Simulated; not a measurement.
# The GaAs/GaP superlattice along [001]: levels across the interface

How do the two sides of the GaAs/GaP superlattice along [001] line up?

Program: an electronic-structure code. Level of theory: DFT, PBE, plane-wave PAW, default files, scalar-relativistic. Results are calculated unless marked as measured.

Report form: the programs' logs are mostly left out.

**1. The structure**

The cell holds 16 atoms: 8 Ga, 4 As and 4 P. Its edges and angles: a = 3.854 Å, b = 3.854 Å, c = 22.655 Å, α = 90.0°, β = 90.0°, γ = 90.0°. It derives from GaAs and GaP. How the cell was made: superlattice; lower half GaAs; upper half GaP; 8 atomic planes a side; in-plane lattice 5.4505 Å as the cubic edge. The structure's axis is c.

**2. Relaxing the atoms**

Atoms near a foreign or missing neighbour move off the ideal sites, so they are relaxed first.

Input file input.yaml:

```yaml
crystal:
  lattice:
    - [3.8540855109, 0.0, 0.0]
    - [0.0, 3.8540855109, 0.0]
    - [0.0, 0.0, 22.65544]
  atoms:
    - { symbol: Ga, position: [0.0, 0.0, 0.0] }
    - { symbol: As, position: [0.5, 0.0, 0.0648544014] }
    - { symbol: Ga, position: [0.5, 0.5, 0.1297088028] }
    - { symbol: As, position: [0.0, 0.5, 0.1945632042] }
    - { symbol: Ga, position: [0.0, 0.0, 0.2594176057] }
    - { symbol: As, position: [0.5, 0.0, 0.3242720071] }
    - { symbol: Ga, position: [0.5, 0.5, 0.3891264085] }
    - { symbol: As, position: [0.0, 0.5, 0.4539808099] }
    - { symbol: Ga, position: [0.0, 0.0, 0.5188352113] }
    - { symbol: P, position: [0.5, 0.0, 0.5789808099] }
    - { symbol: Ga, position: [0.5, 0.5, 0.6391264085] }
    - { symbol: P, position: [0.0, 0.5, 0.6992720071] }
    - { symbol: Ga, position: [0.0, 0.0, 0.7594176057] }
    - { symbol: P, position: [0.5, 0.0, 0.8195632042] }
    - { symbol: Ga, position: [0.5, 0.5, 0.8797088028] }
    - { symbol: P, position: [0.0, 0.5, 0.9398544014] }
kpoints:
  mp_grid: { grid: [6, 6, 1] }
scf:
  occupations: { method: fermi_dirac, width: 0.02 }
  n_extra_bands: 16
hamiltonian:
  xc: pbe
  pseudopotentials: { kind: paw }
output:
  forces: true
relax:
  f_tol: 0.03
  max_steps: 40
  cell: { fix: [a, b, angles] }
```

Started as:

```sh
$ dft run input.yaml --threads 4 --pin off --max-ram 12288MiB --backend cpu --events-out ev --progress --plain --runs-dir out
```

Run time: 39 s. Hardware: 4 threads of Arm Neoverse V1, shared host; peak memory 1.1 GiB.

Relaxation path:

```
step  energy less that of the first step (eV)  largest force component (eV/Å)  pressure (GPa)  volume (Å³)
   1                                   0.0000                          0.0188            4.31       336.52
   2                                  -0.0418                          0.0242            2.86       342.22
   3                                  -0.0420                          0.0013            2.82       342.39
  4*                                  -0.0434                          0.0013            2.82       342.39
```

Relaxation steps marked * repeat the geometry before them on a plane-wave basis chosen anew for their cell, so energy and pressure can jump there.

The run keeps the 8 symmetry operations that it works with, so distortions that break them were not tested.

```
     cell as run  before   after  change
           a (Å)   3.854   3.854  +0.0 %
           b (Å)   3.854   3.854  +0.0 %
           c (Å)  22.655  23.050  +1.7 %
volume (Å³/atom)   21.03   21.40  +1.7 %
```

Numbers from this step:

| Quantity | Value |
| --- | --- |
| free energy | -52717.2111 eV |
| Fermi energy | 8.339 eV |
| gap by band count | 0.8794 eV |
| symmetry operations | 8 |
| pressure | 2.820 GPa |

The relaxation ends with a largest force component of 0.0013 eV/Å.

**3. Bands by layer**

The main run: states along the in-plane path, weighed by the side they lie on, with the projected DOS and the planar potential.

Input file input.yaml:

```yaml
crystal:
  lattice:
    - [3.8540855109, 0.0, 0.0]
    - [0.0, 3.8540855109, 0.0]
    - [0.0, 0.0, 23.0504919415]
  atoms:
    - { symbol: Ga, position: [0.0, 0.0, 0.0001847792] }
    - { symbol: As, position: [0.5, 0.0, 0.0650300912] }
    - { symbol: Ga, position: [0.5, 0.5, 0.1297577166] }
    - { symbol: As, position: [0.0, 0.5, 0.194584787] }
    - { symbol: Ga, position: [0.0, 0.0, 0.2594176057] }
    - { symbol: As, position: [0.5, 0.0, 0.3242504243] }
    - { symbol: Ga, position: [0.5, 0.5, 0.3890774947] }
    - { symbol: As, position: [0.0, 0.5, 0.4538051201] }
    - { symbol: Ga, position: [0.0, 0.0, 0.5186504321] }
    - { symbol: P, position: [0.5, 0.0, 0.5788018764] }
    - { symbol: Ga, position: [0.5, 0.5, 0.6390654942] }
    - { symbol: P, position: [0.0, 0.5, 0.699242878] }
    - { symbol: Ga, position: [0.0, 0.0, 0.7594176057] }
    - { symbol: P, position: [0.5, 0.0, 0.8195923333] }
    - { symbol: Ga, position: [0.5, 0.5, 0.8797697172] }
    - { symbol: P, position: [0.0, 0.5, 0.9400333349] }
kpoints:
  mp_grid: { grid: [6, 6, 1] }
scf:
  occupations: { method: fermi_dirac, width: 0.02 }
  n_extra_bands: 18
hamiltonian:
  xc: pbe
  pseudopotentials: { kind: paw }
output:
  forces: true
  stress: true
  write_potential: true
  volumetric_format: []
  efg: { contact_densities: true }
  dos:
    projected: true
    de: 0.05
    e_range: [-30, 12]
    nscf_kmesh: { grid: [10, 10, 2] }
    method: { smearing: { sigma: 0.1, scheme: gaussian } }
  eigenstates:
    kpoints:
      - [0.5, 0.5, 0.0]
      - [0.46428571, 0.46428571, 0.0]
      - [0.42857143, 0.42857143, 0.0]
      - [0.39285714, 0.39285714, 0.0]
      - [0.35714286, 0.35714286, 0.0]
      - [0.32142857, 0.32142857, 0.0]
      # [... 26 more points ...]
      - [0.5, 0.4, 0.0]
      - [0.5, 0.45, 0.0]
    e_range: [-8.0, 6.0]
    unfold:
      supercell_matrix: [[1, 0, 0], [0, 1, 0], [0, 0, 1]]
      layers: { axis: 3, edges: [0.13456, 0.31942, 0.63927, 0.81942] }
```

Wall time 2.2 min (4 threads); peak memory 1.9 GiB; 8.9 min of CPU time.

This step gave:

```yaml
fermi_energy: 8.340 eV
gap_on_the_k_mesh: 0.8794 eV
zero_of_energy: valence-band maximum
share_of_occupied_states_in_no_projected_shell: 0.0024 of the occupied states in the window
```

A(k,E), total over k along the path and E. Zero: valence-band maximum.

Values in eV⁻¹, 12 rows by 16 columns, each cell a mean:
```
 1.7  4.0  4.4  5.6  7.0  6.9  6.0  5.8  2.5  1.7  2.3  2.3  2.8  3.3  5.0  1.7
 6.9  5.6  5.9  3.4  3.1  6.7  7.0  6.7  5.7  4.3  3.4  4.1  5.1  6.3  4.3  6.9
 4.4  3.6  1.5  0.8  0.3  1.3  3.8  2.8  2.2  2.9  3.0  2.1  1.1  1.2  4.2  4.4
 0.4  0.3  0.2  0.2  0.2  0.4  1.5  1.0  0.6  0.4  0.4  0.5  0.2  0.2  0.2  0.4
 0.2  0.2  0.2  0.3  2.0  4.3  5.8  5.3  3.8  3.0  3.1  2.4  0.3  0.2  0.2  0.2
 0.2  0.3  1.0  4.3  5.3  5.2  4.4  4.3  4.8  6.1  6.6  7.3  4.5  0.5  0.2  0.2
 0.9  3.7  7.0  5.2  4.5  6.0  7.0  6.5  5.4  4.5  3.2  3.3  6.3  7.2  3.3  0.9
12.3  8.8  4.5  4.6  6.2  4.4  2.2  3.4  3.7  2.3  3.0  2.6  5.1  7.7  9.4 12.4
 3.6  4.3  4.6  4.6  2.3  1.2  2.0  1.5  2.3  2.5  1.3  1.6  1.2  1.6  4.0  3.5
 0.3  0.5  1.9  2.0  2.0  1.2  0.4  1.0  1.7  2.0  1.2  0.4  0.3  0.3  0.3  0.3
 0.8  2.9  3.4  2.2  1.5  1.7  1.8  1.7  1.6  2.2  3.1  4.0  4.4  4.3  2.1  0.8
 7.3  5.3  3.2  2.6  1.8  1.3  1.2  1.3  2.0  3.0  4.1  4.1  3.8  3.9  6.1  7.4
```
Columns: k along the path (Å⁻¹) from 0 to 2.78; rows upwards: E (eV) from -7.25 to 3.57.

A(k,E), GaAs middle over k along the path and E. Zero: valence-band maximum.

Ten even steps from '0' (0.03 eV⁻¹) to '9' (2.94 eV⁻¹), each cell a mean:
```
00310313233544444210000000121005200
02134133321442223111222110002220320
74334542123246664233100122223321027
13432100000111211210111100022455531
33211100000001011001122001100002233
00000000000000100000000110000000000
00000000000000000000000000000000000
00000000000013331111110000000000000
00000000012443344321123451000000000
00000000332221111233333326300000000
00000034333324443333342222561000000
00002432221245653433212100147510000
11376433235452124110010133213466311
99742211342200000411002211123434799
55433444321000000032210011111244455
01122111110000100002110000000000100
00000011000111011100110000000000000
00000110011000000010011000000000000
00002101100000000001011111100000000
00132220001111111100111322344542100
77643222111000000112234344443346777
10000000000100000110000011000000001
```
Columns: k along the path (Å⁻¹) from 0 to 2.78; rows upwards: E (eV) from -7.25 to 3.57.

A(k,E), GaP middle over k along the path and E. Zero: valence-band maximum.

Values in eV⁻¹, 12 rows by 16 columns, each cell a mean:
```
0.31 0.76 0.88 1.17 1.72 1.15 1.13 1.12 0.49 0.23 0.33 0.42 0.56 0.63 0.93 0.30
1.27 1.03 1.06 0.55 0.55 1.52 1.14 1.20 1.00 0.85 0.70 0.79 0.98 1.19 0.80 1.27
0.79 0.65 0.27 0.14 0.05 0.31 1.05 0.72 0.39 0.44 0.46 0.30 0.15 0.21 0.76 0.79
0.07 0.05 0.04 0.03 0.04 0.07 0.18 0.10 0.07 0.05 0.06 0.07 0.03 0.03 0.05 0.06
0.03 0.03 0.03 0.05 0.28 0.57 0.94 0.80 0.55 0.28 0.11 0.08 0.04 0.03 0.03 0.03
0.03 0.04 0.13 0.69 0.92 1.04 0.79 0.82 0.84 1.08 1.48 1.57 0.48 0.08 0.04 0.03
0.13 0.47 1.23 0.98 0.82 0.95 1.18 1.15 1.16 1.09 0.72 0.69 1.34 1.17 0.41 0.13
2.04 1.71 0.83 0.71 1.20 1.20 0.84 0.95 0.70 0.41 0.54 0.47 1.01 1.42 1.68 2.04
0.98 0.95 1.00 1.10 0.58 0.25 0.38 0.31 0.52 0.52 0.25 0.29 0.22 0.42 0.98 0.97
0.07 0.09 0.34 0.39 0.39 0.24 0.07 0.19 0.36 0.39 0.25 0.07 0.06 0.06 0.07 0.06
0.08 0.39 0.59 0.40 0.28 0.32 0.33 0.32 0.31 0.42 0.57 0.74 0.78 0.63 0.19 0.08
1.42 1.14 0.68 0.51 0.35 0.24 0.21 0.23 0.40 0.66 0.93 0.96 0.92 1.05 1.40 1.42
```
Columns: k along the path (Å⁻¹) from 0 to 2.78; rows upwards: E (eV) from -7.25 to 3.57.

Peaks of A(k,E) at the labelled points: for each region the eleven nearest the zero at most, each over 6 % of that point's highest, less those above the energy where the solved bands run out; weight and spread sum the levels within three half widths or 0.3 eV, so near peaks share levels. Peaks of the spectral function, the first 40 of 82 rows:

```
point    weight on  E (eV)  A (1/eV)  weight near the peak  rms spread of levels (eV)
    M        total   -6.79     11.21                     8                      0.157
    M        total   -6.63     11.19                     6                      0.119
    M        total   -3.65     11.52                     8                      0.168
    M        total   -3.37     21.19                    10                      0.134
    M        total   -2.99     14.28                     6                      0.127
    M        total    1.25     9.113                     4                      0.068
    M        total    1.33     9.149                     4                      0.068
    M        total    2.27     17.95                     8                      0.067
    M        total    2.33     17.99                     8                      0.067
    M  GaAs middle   -6.61     4.147                 1.418                      0.042
    M  GaAs middle   -3.37     3.733                 1.684                      0.097
    M  GaAs middle   -3.27     3.821                 2.125                      0.151
    M  GaAs middle   -2.99     3.619                   1.8                      0.133
    M  GaAs middle    1.25     1.661                 0.726                      0.068
    M  GaAs middle    1.33     1.656                 0.726                      0.068
    M  GaAs middle    2.27     3.258                 1.455                      0.067
    M  GaAs middle    2.33     3.288                 1.455                      0.067
    M   GaP middle   -6.99       4.1                 1.483                      0.062
    M   GaP middle   -3.65     3.494                 2.008                      0.155
    M   GaP middle   -3.39     3.446                 1.913                      0.147
    M   GaP middle   -2.99     1.648                 0.616                      0.123
    M   GaP middle    1.25     1.629                 0.721                      0.068
    M   GaP middle    1.33     1.663                 0.721                      0.068
    M   GaP middle    2.27     3.377                 1.477                      0.065
    M   GaP middle    2.33     3.335                 1.477                      0.065
    Γ        total   -2.21     13.48                     6                      0.144
    Γ        total   -1.71     10.07                     4                      0.063
    Γ        total   -1.65      9.97                     4                      0.063
    Γ        total   -0.79     9.019                     4                      0.079
    Γ        total   -0.65     9.389                     5                      0.126
    Γ        total    0.01     6.946                     2                          0
    Γ        total    0.89     3.761                     1                          0
    Γ        total    1.45     7.112                     3                      0.121
    Γ        total    1.69     5.349                     4                      0.192
    Γ        total    1.91     5.432                     4                      0.197
    Γ        total    2.17     8.367                     4                      0.192
    Γ  GaAs middle   -2.21     3.318                 1.062                      0.045
    Γ  GaAs middle   -1.73     2.322                  0.85                       0.06
    Γ  GaAs middle   -0.79     1.438                  0.61                      0.079
    Γ  GaAs middle   -0.65     1.456                 0.793                      0.132
```

The DOS has structure finer than the step of the table below, so its rows give means over 1 eV, whole bins alone (the curve runs from -16.8 to 3.38 eV). Peaks (eV: height): total -14.8: 301; Ga 4p -3.8: 3.21, -2.8: 4.38, -2.0: 3.75, 2.2: 4.50; P 3p -6.7: 4.00, -3.8: 3.39, -2.8: 4.46, -2.0: 4.59; As 4p -2.8: 4.19, -2.5: 3.97, -2.0: 4.30, -1.3: 3.71; Ga 4s -10.8: 1.38, -6.7: 5.79, 2.2: 3.15.

DOS against E, zero at the valence-band maximum; means over each step; 7 of 8 lines; values in states/eV/cell:

```
E (eV)   total   Ga 4p     P 3p    As 4p    Ga 4s   As 4s    P 3s
   -16       0       0        0        0        0       0       0
   -15    80.0   0.103    0.155    0.134   0.0254   0.246   0.221
   -14  0.0247       0        0   2.9e-5        0       0       0
   -13   0.389  0.0339  0.00296  0.00432    0.140   0.126  0.0763
   -12    3.19   0.616   0.0583   0.0672    0.797   0.931   0.636
   -11    7.76    1.78    0.132    0.122     1.12    2.63    1.69
   -10    4.66    1.24   0.0485   0.0233    0.265    1.06    1.83
    -9       0       0        0        0        0       0  3.4e-6
    -8       0       0   8.7e-6   1.0e-5   2.1e-5       0       0
    -7    5.57   0.425     1.47    0.969     2.46  0.0747   0.114
    -6    5.89   0.575     1.11     1.44     2.18   0.250   0.271
    -5    2.30   0.239    0.522    0.508    0.661   0.169   0.174
    -4    6.49    2.01     2.17     1.50    0.452   0.131   0.145
    -3    10.9    3.41     3.60     3.07    0.433   0.118   0.123
    -2    10.7    3.02     3.69     3.49    0.216  0.0626  0.0591
    -1    5.63    1.30     1.59     2.53   0.0807  0.0329  0.0177
     0   0.593  0.0961    0.110    0.374  0.00157  8.8e-4  2.8e-4
     1   0.945   0.313   0.0770   0.0774    0.235  0.0851  0.0828
     2    9.07    2.71     1.16     1.08     2.10   0.531   0.639
```

Sums over each group's atoms; a table of it gives point samples, which can step over narrow peaks. Table of DOS of the group by E, zero at the valence-band maximum; 7 of 17 lines; values in states/eV:

```
E (eV)  other atoms: Ga 4p  other atoms: P 3p  other atoms: As 4p  other atoms: Ga 4s  other atoms: As 4s  other atoms: P 3s  GaP middle: P 3p
   -16                   0                  0                   0                   0                   0                  0                 0
   -15               0.249              0.286               0.130              0.0632               0.631              0.586             0.107
   -14                   0                  0                   0                   0                   0                  0                 0
   -13              4.4e-4             4.2e-5              5.1e-5             0.00756             0.00702            0.00317            1.2e-5
   -12               0.483             0.0466              0.0530               0.631               0.715              0.493            0.0152
   -11                1.32             0.0979               0.106               0.905                2.23               1.07            0.0312
   -10                1.05             0.0290              0.0117               0.140               0.409               1.94           0.00980
    -9                   0                  0                   0                   0                   0                  0                 0
    -8                   0                  0                   0                   0                   0                  0                 0
    -7              0.0907              0.712               0.368                1.18              0.0241             0.0280             0.278
    -6               0.373              0.683               0.824                1.22               0.168              0.187             0.222
    -5               0.126              0.300               0.279               0.378              0.0994              0.104            0.0939
    -4                1.83               1.96                1.14               0.254              0.0687             0.0832             0.721
    -3                2.61               2.90                2.27               0.357               0.104              0.110             0.941
    -2                2.68               3.31                3.10               0.208              0.0596             0.0588              1.11
    -1               0.843               1.05                1.74              0.0477              0.0209             0.0105             0.365
     0              0.0589             0.0518               0.281              8.2e-6              6.4e-6                  0           0.00903
     1              0.0764             0.0148              0.0165              0.0935              0.0348             0.0320           0.00449
     2                2.04              0.791               0.792                1.50               0.416              0.452             0.245
     3                1.69              0.909               0.930                1.27               0.300              0.299             0.304
```

Simulated valence spectra by photon energy, shown to 13 eV, since a deeper line would dwarf them at some energies; the 100 % can be that line's tail at the edge; this run's widths, added to any smearing of the DOS itself: Gaussian 0.15 eV, Lorentzian 0.05 eV plus 0.05 an eV of depth. Intensity against binding energy, zero at the valence-band maximum; values in % of the maximum within 13 eV:

```
binding energy (eV)  21.2 eV  150 eV  1486.7 eV  5414.7 eV  5950 eV
               -1.0    0.854    1.67       1.54      0.664    0.634
               -0.5     1.33    1.88       1.90      0.862    0.822
                0.0     9.85    3.23       6.75       3.49     3.27
                0.5     29.1    7.60       18.0       9.59     8.98
                1.0     53.7    14.5       33.2       18.1     17.0
                1.5     80.4    24.5       49.8       26.8     25.2
                2.0     99.3    31.0       63.3       35.3     33.3
                2.5     90.6    28.8       59.7       34.3     32.5
                3.0     81.0    28.3       57.3       35.0     33.4
                3.5     65.9    22.7       49.1       31.3     30.0
                4.0     46.2    20.4       37.9       25.0     24.2
                4.5     16.3    11.0       21.7       18.3     18.0
                5.0     14.6    11.2       23.9       22.0     21.9
                5.5     18.7    13.7       31.9       30.7     30.5
                6.0     28.6    18.5       47.8       47.5     47.3
                6.5     45.8    27.7       76.7       79.1     79.0
                7.0     20.2    18.1       39.7       40.4     40.3
                7.5     4.71    9.47       12.8       10.3     10.2
                8.0     2.23    9.21       9.68       6.31     6.23
                8.5     1.60    10.4       10.4       6.36     6.26
                9.0     1.61    12.8       13.5       8.81     8.68
                9.5     2.73    18.1       23.6       17.7     17.5
               10.0     7.88    34.3       61.6       54.6     54.2
               10.5     11.4    47.9       96.9       95.7     95.6
               11.0     8.84    49.2       93.0       92.3     92.4
               11.5        -    48.0       73.1       66.2     66.1
               12.0        -    53.3       61.6       46.7     46.4
               12.5        -    67.8       57.7       31.0     30.5
```

(Continued in part 2 of 3.)

[Logs are printed without paths, hosts, clocks, repeated set-up lines and the standing remarks that a program may print on its own settings, such as how far it seeks lower states.]

[Hosts, paths, dates, database ids (printed as entryN), source tags and the programs' standing remarks are cut or masked in the printed files.]

[Maps of the electrostatic potential energy from the program leave out the sawtooth potential of an applied field or a dipole correction, so their vacuum need not be flat; work functions include it.]
